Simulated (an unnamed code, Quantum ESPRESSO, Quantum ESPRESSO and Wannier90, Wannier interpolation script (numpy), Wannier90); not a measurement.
# LiAu: intrinsic spin Hall effect

Aim: the intrinsic spin Hall conductivity of LiAu and its change with filling.

Main program and level: Quantum ESPRESSO and Wannier90; PBEsol, plane waves, spinors with spin–orbit coupling; Wannier interpolation.

Most raw output is cut from this account.

## Step 1: Starting point

The structure is cubic, space group Pm-3m (No. 221). Conventional cell: a = 3.084 Å, b = 3.084 Å, c = 3.084 Å, α = 90.00°, β = 90.00°, γ = 90.00°. Nearest to Li lie 8 Au at 2.67 Å. Nearest to Au lie 8 Li at 2.67 Å. Farther neighbours are not listed.

The cell is taken from the Materials Project. The cell comes from a database of computed structures and need not be a phase that has been made.

## Step 2: SCF on spinors

A spin Hall current needs spin–orbit coupling here, so the states are spinors from the start. The run fixes the density and the energy scale for the windows of the Wannier step.

scf.in

```
&control
  calculation = 'scf', prefix = 'w', outdir = './tmp', pseudo_dir = './pseudo'
/
&system
  ibrav = 0, nat = 2, ntyp = 2
  ecutwfc = 65
  occupations = 'smearing', smearing = 'fd', degauss = 0.003675
  nbnd = 39
  noncolin = .true., lspinorb = .true.
/
&electrons
  conv_thr = 1e-09, mixing_beta = 0.4, mixing_mode = 'plain', electron_maxstep = 100
/
CELL_PARAMETERS angstrom
 3.08394824 0.00000000 0.00000000
 0.00000000 3.08394824 0.00000000
 0.00000000 0.00000000 3.08394824
ATOMIC_SPECIES
 Li 1.0 Li.upf
 Au 1.0 Au.upf
ATOMIC_POSITIONS crystal
 Li 0.00000000 0.00000000 0.00000000
 Au 0.50000000 0.50000000 0.50000000
K_POINTS automatic
 7 7 7 0 0 0
```

Command:

```sh
$ OMP_NUM_THREADS=1 mpirun -n 2 pw.x -nk 2 -in scf.in > scf.out
```

The job ended after 15 s (2 MPI ranks of Arm Neoverse V2, shared host).

Numbers from this step:

```
Fermi energy : 13.06 eV
```

The run, held to time reversal, converged; its Fermi energy lies at 13.06 eV on this program's zero.

## Step 3: Reference path

A path that lies mostly off the mesh serves as the test of the interpolation.

bands.in

```
&control
  calculation = 'bands', prefix = 'w', outdir = './tmp', pseudo_dir = './pseudo', verbosity = 'low'
/
&system
  ibrav = 0, nat = 2, ntyp = 2
  ecutwfc = 65
  occupations = 'smearing', smearing = 'fd', degauss = 0.003675
  nbnd = 39
  noncolin = .true., lspinorb = .true.
/
&electrons
  conv_thr = 1e-09, mixing_beta = 0.4, mixing_mode = 'plain', electron_maxstep = 100, diago_full_acc = .true.
/
CELL_PARAMETERS angstrom
 3.08394824 0.00000000 0.00000000
 0.00000000 3.08394824 0.00000000
 0.00000000 0.00000000 3.08394824
ATOMIC_SPECIES
 Li 1.0 Li.upf
 Au 1.0 Au.upf
ATOMIC_POSITIONS crystal
 Li 0.00000000 0.00000000 0.00000000
 Au 0.50000000 0.50000000 0.50000000
K_POINTS crystal_b
6
 0.00000000 0.00000000 0.00000000 10
 0.00000000 0.50000000 0.00000000 10
 0.50000000 0.50000000 0.00000000 10
 0.00000000 0.00000000 0.00000000 10
 0.50000000 0.50000000 0.50000000 10
 0.00000000 0.50000000 0.00000000 10
```

Command:

```sh
$ OMP_NUM_THREADS=1 mpirun -n 2 pw.x -nk 2 -in bands.in > bands.out
```

The job ended after 26 s (2 MPI ranks).

## Step 4: Non-self-consistent run

This interface needs every point of a uniform mesh, without symmetry, and many empty states for the outer window.

nscf.in

```
&control
  calculation = 'nscf', prefix = 'w', outdir = './tmp', pseudo_dir = './pseudo', verbosity = 'low'
/
&system
  ibrav = 0, nat = 2, ntyp = 2
  ecutwfc = 65
  occupations = 'smearing', smearing = 'fd', degauss = 0.003675
  nbnd = 64
  noncolin = .true., lspinorb = .true.
  nosym = .true., noinv = .true.
/
&electrons
  conv_thr = 1e-09, mixing_beta = 0.4, mixing_mode = 'plain', electron_maxstep = 100, diago_full_acc = .true.
/
CELL_PARAMETERS angstrom
 3.08394824 0.00000000 0.00000000
 0.00000000 3.08394824 0.00000000
 0.00000000 0.00000000 3.08394824
ATOMIC_SPECIES
 Li 1.0 Li.upf
 Au 1.0 Au.upf
ATOMIC_POSITIONS crystal
 Li 0.00000000 0.00000000 0.00000000
 Au 0.50000000 0.50000000 0.50000000
K_POINTS crystal
125
 0.0000000000 0.0000000000 0.0000000000 0.00800000
 0.0000000000 0.0000000000 0.2000000000 0.00800000
 0.0000000000 0.0000000000 0.4000000000 0.00800000
 ... (the rest of the uniform mesh)
```

Command:

```sh
$ OMP_NUM_THREADS=1 mpirun -n 2 pw.x -nk 2 -in nscf.in > nscf.out
```

Wall time 2.1 min (2 MPI ranks); 4.2 min of CPU time.

## Step 5: The interface to Wannier90

Overlaps between neighbouring points give spreads and the position operator; the spin matrices serve the spin current.

pw2wan.in

```
&inputpp
  outdir = './tmp', prefix = 'w', seedname = 'w'
  write_mmn = .true., write_amn = .true., write_spn = .true., spn_formatted = .true.
/
```

Command:

```sh
$ OMP_NUM_THREADS=1 mpirun -n 2 pw2wannier90.x -in pw2wan.in > pw2wannier90.out
```

Elapsed: 34 s, on 2 MPI ranks; 67 s of CPU time.

## Step 6: Wannier90

The subspace is chosen for smoothness across the zone with the frozen states kept; with no localisation steps the functions are the projections of the trial orbitals on that subspace.

w.win

```
num_wann = 26
num_bands = 54
exclude_bands = 1-10
dis_win_max = 47.68
dis_froz_max = 16.06
dis_num_iter = 100
dis_conv_tol = 1e-7
dis_mix_ratio = 0.8
num_iter = 0
conv_tol = 1e-6
conv_window = 4
num_print_cycles = 50
guiding_centres = true
spinors = true
spn_formatted = true
write_u_matrices = true
begin projections
f=0.000000,0.000000,0.000000:s;p
f=0.500000,0.500000,0.500000:s;p;d
end projections
begin unit_cell_cart
ang
 3.08394824 0.00000000 0.00000000
 0.00000000 3.08394824 0.00000000
 0.00000000 0.00000000 3.08394824
end unit_cell_cart
begin atoms_frac
Li 0.00000000 0.00000000 0.00000000
Au 0.50000000 0.50000000 0.50000000
end atoms_frac
mp_grid = 5 5 5
begin kpoints
 0.0000000000 0.0000000000 0.0000000000
 0.0000000000 0.0000000000 0.2000000000
 0.0000000000 0.0000000000 0.4000000000
 ... (the rest of the uniform mesh)
end kpoints
```

Command:

```sh
$ OMP_NUM_THREADS=1 mpirun -n 2 wannier90.x w > wannier90.out
```

Numbers from this step:

* gauge-invariant spread: 21.21 Å²
* diagonal spread: 5.13e-4 Å²
* off-diagonal spread: 14.62 Å²
* total spread: 35.83 Å²

## Step 7: Check of the interpolation

Before any sum the model is held against the path.

w.win

```
(the same file with)
geninterp = true
```

Command:

```sh
$ OMP_NUM_THREADS=1 postw90.x w > geninterp.out
```

Wannier model against the run's bands. The electronic bands at the labelled points (eV, zero at the Fermi level; # counts the bands kept):

```
  point     #9    #10    #11    #12    #13    #14    #15    #16
      Γ  -3.44  -3.44  -2.63  -2.63   6.03   6.03   7.15   7.15
halfway  -3.63  -3.63  -2.88  -2.88   3.40   3.40   8.83   8.83
      X  -2.94  -2.94  -1.78  -1.78  -1.30  -1.30  13.37  13.37
halfway  -3.29  -3.29  -1.22  -1.22  -0.89  -0.89   6.87   6.87
      M  -2.32  -2.32  -0.74  -0.74   0.09   0.09   1.50   1.50
halfway  -3.60  -3.60  -3.21  -3.21   3.47   3.47   6.07   6.07
      Γ  -3.44  -3.44  -2.63  -2.63   6.03   6.03   7.15   7.15
halfway  -3.67  -3.67  -3.40  -3.40   4.91   4.91   5.42   5.42
      R  -2.36  -2.36   2.84   2.84   4.68   4.68   4.68   4.68
halfway  -3.50  -3.50  -0.86  -0.86   0.54   0.54   8.20   8.20
      X  -2.94  -2.94  -1.78  -1.78  -1.30  -1.30  13.37  13.37
```

The same for DFT:

```
point     #9    #10    #11    #12    #13    #14    #15    #16
    Γ  -3.44  -3.44  -2.63  -2.63   6.03   6.03   7.15   7.15
    X  -2.94  -2.94  -1.78  -1.78  -1.31  -1.31  11.24  11.24
    M  -2.32  -2.32  -0.74  -0.74   0.08   0.08   1.44   1.44
    Γ  -3.44  -3.44  -2.63  -2.63   6.03   6.03   7.15   7.15
    R  -2.37  -2.37   2.81   2.81   4.74   4.74   4.74   4.74
    X  -2.94  -2.94  -1.78  -1.78  -1.31  -1.31  11.24  11.24
```

Numbers from this step:

```yaml
miss_along_the_path_near_the_fermi_energy_r_m_s: 0.0244 eV
miss_along_the_path_near_the_fermi_energy_largest: 0.1115 eV
```

## Step 8: Sums over the zone

The spin Berry curvature peaks sharply where spin–orbit coupling splits states near the Fermi energy, so the sum is repeated on finer meshes, and a temperature smooths the occupation step.

A script takes Wannier90's subspace and gauge as they are, with no iterations of its own, and reads the exact spin matrices. Pairs of states closer than 0.02 eV are damped in the spin and orbital sums (the key broadening serves the optics alone). Meshes are rounded to multiples of the Wannier mesh, and the results are averaged over the point group, which imposes its zeros and equalities. The key l_leaves_out drops the listed p shells from the orbital operator. 

berry.in

```
seed = w
model = wannier90
reduce_mesh = true
fermi_energy = 13.05543
temperature = 300
threads = 2
electrons = 12
meshes = 30 30 30  70 70 70  100 100 100
outer_window = 5.01 47.68
frozen_window = 5.01 16.06
l_leaves_out = 2 4  # p shells of the metals
broadening = 0.2
```

Command:

```sh
$ python berry.py berry.in
```

Elapsed: 51 s, on 2 threads; peak memory 0.38 GiB.

The model's Fermi energy had to move by over 0.25 eV to hold the electrons, so its sums are not taken as properties.

This step gave:

| Property | Result |
| --- | --- |
| least singular value of the projections | 0.2483 |
| miss along the path near the Fermi energy, r.m.s. | 0.0244 eV |
| miss along the path near the Fermi energy, largest | 0.1115 eV |

## Step 9: Spin Hall conductivity by postw90

postw90 gives one component by its own formula, as a check of size and sign.

w.win

```
(the same file with)
berry = true
berry_task = shc
shc_method = qiao
berry_kmesh = 20 20 20
shc_alpha = 1
shc_beta = 2
shc_gamma = 3
kubo_adpt_smr = false
kubo_smr_fixed_en_width = 0.02
fermi_energy_min = 12.0554
fermi_energy_max = 14.0554
fermi_energy_step = 0.1
```

Command:

```sh
$ OMP_NUM_THREADS=1 mpirun -n 2 postw90.x w > shc.out
```

Hardware: 2 MPI ranks.

T = 0 K, mesh [20, 20, 20]. The spin Hall conductivity, z:xy by shift of the Fermi energy, zero at the Fermi energy typed for the model:

```
shift of the Fermi energy (eV)  spin Hall conductivity, z:xy ((hbar/e) S/cm)
                        -1.000                                           419
                        -0.900                                           494
                        -0.800                                           440
                        -0.700                                           511
                        -0.600                                           530
                        -0.500                                           499
                        -0.400                                           528
                        -0.300                                           511
                        -0.200                                           474
                        -0.100                                           511
                         0.000                                           461
                         0.100                                           427
                         0.200                                           389
                         0.300                                           381
                         0.400                                           362
                         0.500                                           312
                         0.600                                           318
                         0.700                                           306
                         0.800                                           278
                         0.900                                           276
                         1.000                                           200
```

The scan is centred on the Fermi energy typed for the model. At zero temperature and on this coarse mesh it is a rough check.

## Step 10: Outcome

| Quantity | Value |
| --- | --- |
| Hall conductivities | none obtained |

In words: No Hall value is taken from this chain: the model's Fermi energy moved too far, as told above.

[Logs and program files are shortened in this print: banners, set-up blocks, solver, clock and traceback lines can be left out without a mark of their own.]

[Logs are printed without paths, hosts, clocks, repeated set-up lines and the standing remarks that a program may print on its own settings, such as how far it seeks lower states.]

[Hosts, paths, dates, database ids (printed as entryN), source tags and the programs' standing remarks are cut or masked in the printed files.]

[Where a cell is said to come from a database of computed structures, the database is the Materials Project.]

[Lattice constants of own cells that a recipe calls measured were typed without a cited source.]

[This study's Quantum ESPRESSO runs used version 7.5.]
